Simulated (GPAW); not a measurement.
The Zn K edge of atom 4 in ZnCdTeSe (R3m), with 3 Se at 2.61 Å and 1 Te at 2.67 Å (tetrahedral, site symmetry 3m), was computed in 2 ways: excited-electron core hole (neutral cell) and no core hole. Program and functional: GPAW, LDA, Gaussian full width 1.67 eV up to 4 eV, rising linearly to 3.5 eV at 25 eV; cells of 4 and 12 atoms (the run without a hole in the smaller).

Each run is counted from its own lowest empty level or Fermi level and scaled to a mean of 1 over its first 20 eV.

```tsv
E (eV)	run 1	run 2
-2.00	0.00	0.00
-1.25	0.00	0.01
-0.50	0.01	0.07
0.25	0.06	0.30
1.00	0.17	0.70
1.75	0.34	1.08
2.50	0.51	1.49
3.25	0.73	1.96
4.00	1.17	2.03
4.75	1.61	1.58
5.50	1.65	1.21
6.25	1.49	1.07
7.00	1.39	0.97
7.75	1.30	0.91
8.50	1.11	0.99
9.25	1.04	1.11
10.00	1.17	1.12
10.75	1.32	0.97
11.50	1.33	0.78
12.25	1.15	0.70
13.00	0.93	0.71
13.75	0.81	0.74
14.50	0.81	0.78
15.25	0.88	0.82
16.00	0.96	0.83
16.75	1.01	0.81
17.50	1.01	0.79
18.25	0.96	0.77
19.00	0.88	0.74
19.75	0.83	0.74
20.50	0.82	0.76
21.25	0.85	0.80
22.00	0.90	0.84
22.75	0.96	0.84
23.50	0.98	0.82
24.25	0.95	0.80
25.00	0.90	0.79
25.75	0.87	0.81
26.50	0.89	0.87
27.25	0.95	0.93
28.00	1.03	0.94
28.75	1.07	0.91
29.50	1.07	0.83
30.25	1.03	0.76
31.00	0.96	0.72
31.75	0.90	0.73
```

Which run is which?

Run 1: no core hole (area from −2 to 6 eV 4.9, main maxima 5.2 eV (1.68), 11.2 eV (1.35), 17.2 eV (1.02) and 29.0 eV (1.08)). Run 2: excited-electron core hole (neutral cell) (area from −2 to 6 eV 8.0, main maxima 3.8 eV (2.07), 9.6 eV (1.14), 22.6 eV (0.84) and 27.8 eV (0.94)). With each curve scaled to its own mean, the area from −2 to 6 eV with the hole is 8.0 against 4.9, and the centre of weight from −1 to 20 eV moves by -1.5 eV: the hole pulls the absorber's empty states down.

Measured cost of the runs behind these results (GPAW, LDA, ZnCdTeSe, cutoff 430 eV), all on 4 MPI ranks of Intel Xeon Platinum 8259CL at 2.50GHz (Skylake/Cascade Lake), shared host:

| run | atoms | k-mesh | spectrum's k-mesh | empty bands | core hole | wall time |
| --- | --- | --- | --- | --- | --- | --- |
| SCF | 4 | 7×7×7 | – | – | – | 1.9 min |
| core-level spectrum | 4 | 9×9×9 | 5×5×5 | 74 | – | 6.7 min |
| core-level spectrum | 12 | 3×3×3 | 3×3×3 | 215 | XCH | 5.8 min |

[Banner, clock and machine lines of the logs are left out without a mark of their own.]

[Logs are printed without paths, hosts, clocks, repeated set-up lines and the standing remarks that a program may print on its own settings, such as how far it seeks lower states.]

[Hosts, paths, dates, database ids (printed as entryN), source tags and the programs' standing remarks are cut or masked in the printed files.]

[Lists of maxima count a maximum above −3 eV only where it reaches 4 % of the highest in the window and stands out from its surroundings by 2 % of it (1.5 % where it reaches 55 %); shoulders and weaker maxima are passed over, and of the rest the first, up to two pre-edge ones and the few strongest are named.]
